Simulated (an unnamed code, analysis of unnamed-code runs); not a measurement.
# A defect in a sheet: F_Br-Bi_Mg in monolayer MgBr2, part 2 of 3

We look for the structure, spin, formation energy and gap states of neutral F_Br-Bi_Mg in monolayer MgBr2. Model: a cell of 27 host atoms with 1 Br and 1 Mg taken out and 1 F and 1 Bi put in.

unnamed code; plane-wave PAW DFT, PBE; supercells relaxed in a periodic cell with vacuum, the primitive cell and the final single points with the Coulomb interaction cut along the normal.

So far, gap on the k-mesh (eV): step 4 (band edges against the vacuum level) 4.77.

## (5) Relaxing the neutral defect

Level of this step: plane-wave PAW DFT, PBE, fully periodic cell with vacuum; relaxation of a defect in a monolayer at fixed charge, a uniform background where charged (unnamed code).

Atoms start from random displacements, so no symmetry is imposed. The relaxation runs in a plain periodic cell, 17 Å high against 33 Å with the cut-off, with 14 Å between the perfect sheet and its image; that is cheaper, but a defect with a dipole feels the field of its images there. The electron count is odd, and the moment is held at 1 μB.

Contents of q0_M1.relax/input.yaml:

```yaml
crystal:
  lattice:
    - [11.64129339, 0.0, 0.0]
    - [-5.8206467, 10.08165581, 0.0]
    - [0.0, 0.0, 17.0]
  atoms:
    - { symbol: Mg, position: [0.11111111, 0.22222222, 0.5] }
    - { symbol: Br, position: [0.0, 0.0, 0.58871378] }
    - { symbol: Br, position: [0.22222222, 0.11111111, 0.41128622] }
    - { symbol: Mg, position: [0.11111111, 0.55555556, 0.5] }
    - { symbol: Br, position: [0.0, 0.33333333, 0.58871378] }
    - { symbol: Br, position: [0.22222222, 0.44444444, 0.41128622] }
    - { symbol: Mg, position: [0.11111111, 0.88888889, 0.5] }
    - { symbol: Br, position: [0.0, 0.66666667, 0.58871378] }
    - { symbol: Br, position: [0.22222222, 0.77777778, 0.41128622] }
    - { symbol: Mg, position: [0.44444444, 0.22222222, 0.5] }
    - { symbol: Br, position: [0.33333333, 0.0, 0.58871378] }
    - { symbol: Br, position: [0.55555556, 0.11111111, 0.41128622] }
    - { symbol: Mg, position: [0.44444444, 0.55555556, 0.5] }
    - { symbol: Br, position: [0.33333333, 0.33333333, 0.58871378] }
    - { symbol: F, position: [0.55555556, 0.44444444, 0.41128622] }
    - { symbol: Mg, position: [0.44444444, 0.88888889, 0.5] }
    - { symbol: Br, position: [0.33333333, 0.66666667, 0.58871378] }
    - { symbol: Br, position: [0.55555556, 0.77777778, 0.41128622] }
    - { symbol: Mg, position: [0.77777778, 0.22222222, 0.5] }
    - { symbol: Br, position: [0.66666667, 0.0, 0.58871378] }
    - { symbol: Br, position: [0.88888889, 0.11111111, 0.41128622] }
    - { symbol: Bi, position: [0.77777778, 0.55555556, 0.5] }
    - { symbol: Br, position: [0.66666667, 0.33333333, 0.58871378] }
    - { symbol: Br, position: [0.88888889, 0.44444444, 0.41128622] }
    - { symbol: Mg, position: [0.77777778, 0.88888889, 0.5] }
    - { symbol: Br, position: [0.66666667, 0.66666667, 0.58871378] }
    - { symbol: Br, position: [0.88888889, 0.77777778, 0.41128622] }
basis:
  ecutwfc: 420
  xc_grid: 2
hamiltonian:
  xc: pbe
kpoints:
  mp_grid: { grid: [2, 2, 1] }
magnetization:
  spin_polarized: true
  initial_magnetization: 1
  spin_locking: { lock_magnetization: hard }
scf:
  occupations: { method: fixed }
  max_iter: 60
output:
  forces: true
relax:
  f_tol: 0.02
  max_steps: 80
  random_displacement: { amplitude: 0.03, seed: 9958 }
```

The run is started by

```sh
$ dft run input.yaml --threads 4 --pin off --max-ram 15073MiB --backend cpu --events-out ev --progress --plain --runs-dir out
```

Numbers of over 12 decimals in the logs are rounded to 6 here.

Output:

```text
[...]
Crystal: 27 atoms, lattice volume = 1995.180 Å³
Basis set: ecut = 420 eV, 39087 PW (Γ), exchange–correlation on 160×160×240 points (8 copies of the dense FFT grid, shifted against one another)
Bands: 138, of which v1, the nominal top of the filled ones, is band 111 counted from 1 (110 counted from 0)
Symmetry: 1 space group operations
k-points: 4
[...]
Starting moments: Σ|m| = 1 μB on 27 of 27 sites
[...]
SCF iter   1: F=—  HF=-75946.632512 eV  |F-HF|=—  |Δ(HF+E_count)|=         —  Δρ=1.02e-2 (↑1.01e-2 ↓1.02e-2)  dr2=1.24e1  dr2_m=6.50e-2  M=1.000 μB ∫|m|=1.012 μB  β_m=0.30  ethr=3.10e-3  ⟨swp⟩=6.0  Hψ=3626  notcnv=0  defer=200
[...]
spin=Collinear: Resta preconditioning applied to the charge; magnetization (m = ρ↑ − ρ↓) channel mixes plain (no charge-response kernel on spin).
SCF iter   2: F=—  HF=-75943.781203 eV  |F-HF|=—  |Δ(HF+E_count)|=    2.85e0  Δρ=5.03e-3 (↑4.97e-3 ↓5.03e-3)  dr2=3.08e0  dr2_m=3.89e-2  M=1.000 μB ∫|m|=1.015 μB  β_m=0.42  ethr=3.10e-3  ⟨swp⟩=3.0  Hψ=1831  notcnv=0  defer=186
[...]
SCF iter   9: F=-75943.092267 eV  HF=-75943.092267 eV  |F-HF|=3.98e-7  |Δ(HF+E_count)|=   8.76e-7  Δρ=2.63e-6 (↑2.63e-6 ↓2.00e-6)  dr2=5.46e-7  dr2_m=1.25e-8  M=1.000 μB ∫|m|=1.065 μB  ethr=5.12e-10  ⟨swp⟩=3.6  Hψ=2666  notcnv=0
SCF 1 converged in 9 iterations: F = -75943.092267 eV  dr2 = 5.46e-7
[...]
relax step   1: F+E_penalty+E_count = -75943.09226656 eV  Δ(F+E_penalty+E_count) = +0.000e0 eV  max|allowed force component| = 2.359e0 eV/Å  Δτ_max = 0.0000 Å  (9 SCF iters, dr2 threshold 1.00e-5 eV, accepted)
[...]
relax step   2: F+E_penalty+E_count = -75944.64309224 eV  Δ(F+E_penalty+E_count) = -1.551e0 eV  max|allowed force component| = 1.156e0 eV/Å  Δτ_max = 0.1950 Å  (7 SCF iters, dr2 threshold 1.00e-4 eV, accepted)
relax step   3: F+E_penalty+E_count = -75945.18007692 eV  Δ(F+E_penalty+E_count) = -5.370e-1 eV  max|allowed force component| = 1.179e0 eV/Å  Δτ_max = 0.1965 Å  (7 SCF iters, dr2 threshold 8.35e-5 eV, accepted)
relax step   4: F+E_penalty+E_count = -75945.60212234 eV  Δ(F+E_penalty+E_count) = -4.220e-1 eV  max|allowed force component| = 9.331e-1 eV/Å  Δτ_max = 0.1903 Å  (6 SCF iters, dr2 threshold 1.00e-4 eV, accepted)
relax step   5: F+E_penalty+E_count = -75945.89992897 eV  Δ(F+E_penalty+E_count) = -2.978e-1 eV  max|allowed force component| = 3.047e-1 eV/Å  Δτ_max = 0.1949 Å  (6 SCF iters, dr2 threshold 1.00e-4 eV, accepted)
relax step   6: F+E_penalty+E_count = -75946.03124411 eV  Δ(F+E_penalty+E_count) = -1.313e-1 eV  max|allowed force component| = 2.203e-1 eV/Å  Δτ_max = 0.2000 Å  (7 SCF iters, dr2 threshold 9.90e-6 eV, accepted)
relax step   7: F+E_penalty+E_count = -75946.06469868 eV  Δ(F+E_penalty+E_count) = -3.345e-2 eV  max|allowed force component| = 1.193e-1 eV/Å  Δτ_max = 0.1103 Å  (8 SCF iters, dr2 threshold 5.18e-6 eV, accepted)
relax step   8: F+E_penalty+E_count = -75946.08245954 eV  Δ(F+E_penalty+E_count) = -1.776e-2 eV  max|allowed force component| = 8.895e-2 eV/Å  Δτ_max = 0.1072 Å  (7 SCF iters, dr2 threshold 4.17e-6 eV, accepted)
relax step   9: F+E_penalty+E_count = -75946.08476215 eV  Δ(F+E_penalty+E_count) = -2.303e-3 eV  max|allowed force component| = 1.050e-1 eV/Å  Δτ_max = 0.1017 Å  (8 SCF iters, dr2 threshold 2.32e-6 eV, accepted)
relax step  10: F+E_penalty+E_count = -75946.08779836 eV  Δ(F+E_penalty+E_count) = -3.036e-3 eV  max|allowed force component| = 4.135e-2 eV/Å  Δτ_max = 0.0275 Å  (6 SCF iters, dr2 threshold 6.14e-6 eV, accepted)
[...]
relax step  11: F+E_penalty+E_count = -75946.08873441 eV  Δ(F+E_penalty+E_count) = -9.360e-4 eV  max|allowed force component| = 1.814e-2 eV/Å  Δτ_max = 0.0095 Å  (6 SCF iters, accepted)
SCF converged after 6 iterations
Stability checked in part: among states of this total moment the steps that led to this state did not find it unstable. No probe was made; neither looks for a lower state of another moment (fixed_total_moment; see scf.lower_state_search)
Magnetization: 1.0000 μB (111.0000 up, 110.0000 down)
Absolute magnetization: 1.0744 μB (∫|ρ↑−ρ↓|, with the PAW one-centre terms)
[...]
Per-site moments (μB) at R_I (Å): [(6.0780077722207104e-6, 1.099737), (0.000407596, 1.108242), (0.000914297, 1.091138), [... 24 left out ...]
Free energy (F): -75946.088734 eV
[...]
Internal energy: -75946.088734 eV  (E = F + TS)
E sigma→0 (E₀):  -75946.088734 eV
Fermi energy:    -1.209855 (↑ -1.209855, ↓ -3.621550) eV
[...]
--- Forces (eV/Å), atoms counted from 1 ---
  atom   1  Mg    -0.00127251    -0.00128279     0.00884183
  atom   2  Br     0.00115321     0.00206551    -0.00204765
  atom   3  Br     0.00287797     0.00113612    -0.00424636
  atom   4  Mg    -0.00320280    -0.00710353     0.00704554
  atom   5  Br     0.00203031     0.00057818    -0.00163943
  atom   6  Br     0.00225251     0.00193544    -0.00398420
  atom   7  Mg    -0.00745153     0.00113589     0.00765860
  atom   8  Br    -0.00137619    -0.00139724    -0.00098521
  atom   9  Br     0.00145464     0.00077688    -0.00932317
  atom  10  Mg     0.00046867     0.00653205     0.00654004
  atom  11  Br     0.00234171    -0.00177116    -0.00333009
  atom  12  Br    -0.00387416    -0.00666489    -0.00160842
  atom  13  Mg     0.00596895    -0.00269670     0.00676353
  atom  14  Br     0.00105947     0.00089268    -0.00469733
  atom  15  F     -0.00291875    -0.00214632    -0.00305291
  atom  16  Mg     0.00420118     0.00271823     0.00503730
  atom  17  Br    -0.00041442     0.00284792    -0.00260999
  atom  18  Br    -0.00773380    -0.00031457    -0.00152466
  atom  19  Mg    -0.00062824     0.00192190     0.00585403
  atom  20  Br    -0.00199318    -0.00128040    -0.00402944
  atom  21  Br    -0.00176545    -0.00131094    -0.00322577
  atom  22  Bi    -0.00998157    -0.00638344     0.01814608
  atom  23  Br    -0.00256101     0.00223983    -0.00206572
  atom  24  Br     0.01200411     0.00247812    -0.01087313
  atom  25  Mg     0.00162142    -0.00073604     0.00617634
  atom  26  Br    -0.00046820    -0.00352519    -0.00131873
  atom  27  Br     0.00820433     0.00934907    -0.01144899
  max |Σ_I F_I| component: 5.21e-5 eV/Å
--- Relaxed structure (11 steps of the walk, 11 accepted, 0 SCFs on fresh bases) ---
  F+E_penalty+E_count = -75946.08873441 eV   max|allowed force component| = 1.814e-2 eV/Å
  atoms:
    - { symbol: Mg, position: [0.108006, 0.220481, 0.505441] }
    - { symbol: Br, position: [-0.006648, -0.007702, 0.587446] }
    - { symbol: Br, position: [0.223958, 0.116354, 0.414376] }
    - { symbol: Mg, position: [0.122324, 0.562057, 0.502839] }
    - { symbol: Br, position: [-0.006639, 0.333992, 0.587449] }
    - { symbol: Br, position: [0.223963, 0.440552, 0.414369] }
    - { symbol: Mg, position: [0.122317, 0.893213, 0.502829] }
    - { symbol: Br, position: [0.029992, 0.681479, 0.592022] }
    - { symbol: Br, position: [0.229189, 0.781069, 0.408931] }
    - { symbol: Mg, position: [0.436954, 0.235531, 0.504820] }
    - { symbol: Br, position: [0.343557, 0.007573, 0.587880] }
    - { symbol: Br, position: [0.556836, 0.120512, 0.409411] }
    - { symbol: Mg, position: [0.436954, 0.534364, 0.504807] }
    - { symbol: Br, position: [0.311778, 0.322357, 0.605394] }
    - { symbol: F, position: [0.490600, 0.411772, 0.461262] }
    - { symbol: Mg, position: [0.448924, 0.890938, 0.495923] }
    - { symbol: Br, position: [0.343572, 0.668929, 0.587866] }
    - { symbol: Br, position: [0.556839, 0.769292, 0.409398] }
    - { symbol: Mg, position: [0.776390, 0.218572, 0.495827] }
    - { symbol: Br, position: [0.667551, 0.000245, 0.585779] }
    - { symbol: Br, position: [0.890509, 0.111734, 0.409298] }
    - { symbol: Bi, position: [0.768998, 0.550966, 0.468987] }
    - { symbol: Br, position: [0.666858, 0.331754, 0.584398] }
    - { symbol: Br, position: [0.910320, 0.437352, 0.397845] }
    - { symbol: Mg, position: [0.776381, 0.890754, 0.495811] }
    - { symbol: Br, position: [0.666886, 0.668054, 0.584375] }
    - { symbol: Br, position: [0.910308, 0.805896, 0.397847] }
```

Run time: 5.9 min. Hardware: 4 threads of Arm Neoverse V1, shared host; peak memory 5.3 GiB; 23 min of CPU time.

In the next tables energies count from the displaced start, and moves from the positions in the input.

Relaxation path:

| step | energy less that of the first step (eV) | largest force component (eV/Å) |
| --- | --- | --- |
| 1 | 0.0000 | 2.3595 |
| 2 | -1.5508 | 1.1560 |
| 3 | -2.0878 | 1.1786 |
| 4 | -2.5099 | 0.9331 |
| 5 | -2.8077 | 0.3047 |
| 6 | -2.9390 | 0.2203 |
| 7 | -2.9724 | 0.1192 |
| 8 | -2.9902 | 0.0890 |
| 9 | -2.9925 | 0.1050 |
| 10 | -2.9955 | 0.0413 |
| 11 | -2.9965 | 0.0181 |

The atoms that moved most (Å, from the sites as typed, ahead of the random displacement, the mean shift of all atoms taken out):

| atom | dx | dy | dz | length |
| --- | --- | --- | --- | --- |
| F15 | -0.569 | -0.329 | 0.848 | 1.073 |
| Bi22 | -0.079 | -0.046 | -0.529 | 0.537 |
| Br24 | 0.287 | -0.071 | -0.230 | 0.375 |
| Br27 | 0.082 | 0.284 | -0.230 | 0.375 |
| Br14 | -0.190 | -0.110 | 0.282 | 0.357 |
| Br8 | 0.260 | 0.150 | 0.055 | 0.305 |
| Mg10 | -0.168 | 0.135 | 0.080 | 0.230 |
| Mg13 | 0.033 | -0.213 | 0.080 | 0.230 |

Final coordinates:

```xyz
27
Lattice="11.6413 0.0000 0.0000 -5.8206 10.0817 0.0000 0.0000 0.0000 17.0000" Properties=species:S:1:pos:R:3
Mg   -0.0260    2.2228    8.5925
Br   -0.0326   -0.0776    9.9866
Br    1.9299    1.1730    7.0444
Mg   -1.8475    5.6665    8.5483
Br   -2.0213    3.3672    9.9866
Br    0.0429    4.4415    7.0443
Mg   -3.7751    9.0051    8.5481
Br   -3.6175    6.8704   10.0644
Br   -1.8783    7.8745    6.9518
Mg    3.7158    2.3745    8.5819
Br    3.9554    0.0763    9.9940
Br    5.7808    1.2150    6.9600
Mg    1.9764    5.3873    8.5817
Br    1.7532    3.2499   10.2917
F     3.3144    4.1513    7.8415
Mg    0.0402    8.9821    8.4307
Br    0.1060    6.7439    9.9937
Br    2.0045    7.7557    6.9598
Mg    7.7660    2.2036    8.4291
Br    7.7697    0.0025    9.9582
Br    9.7163    1.1265    6.9581
Bi    5.7452    5.5547    7.9728
Br    5.8321    3.3446    9.9348
Br    8.0516    4.4092    6.7634
Mg    3.8533    8.9803    8.4288
Br    3.8749    6.7351    9.9344
Br    5.9063    8.1248    6.7634
```

Neighbours of the ideal centre at the end:

| atom | distance (Å) |
| --- | --- |
| Bi22 | 1.063 |
| F15 | 1.779 |
| Br26 | 2.956 |
| Br23 | 2.959 |
| Mg13 | 3.021 |
| Mg10 | 3.024 |
| Br27 | 3.396 |
| Br24 | 3.399 |

With the common shift of the atoms taken out, the largest displacement is 1.07 Å, and the sheet with its defect is 0.51 Å thicker than the perfect one.

[end of part 2 of 3]

[Logs are printed without paths, hosts, clocks, repeated set-up lines and the standing remarks that a program may print on its own settings, such as how far it seeks lower states.]

[Hosts, paths, dates, database ids (printed as entryN), source tags and the programs' standing remarks are cut or masked in the printed files.]

[Maps of the electrostatic potential energy from the unnamed code leave out the sawtooth potential of an applied field or a dipole correction, so their vacuum need not be flat.]
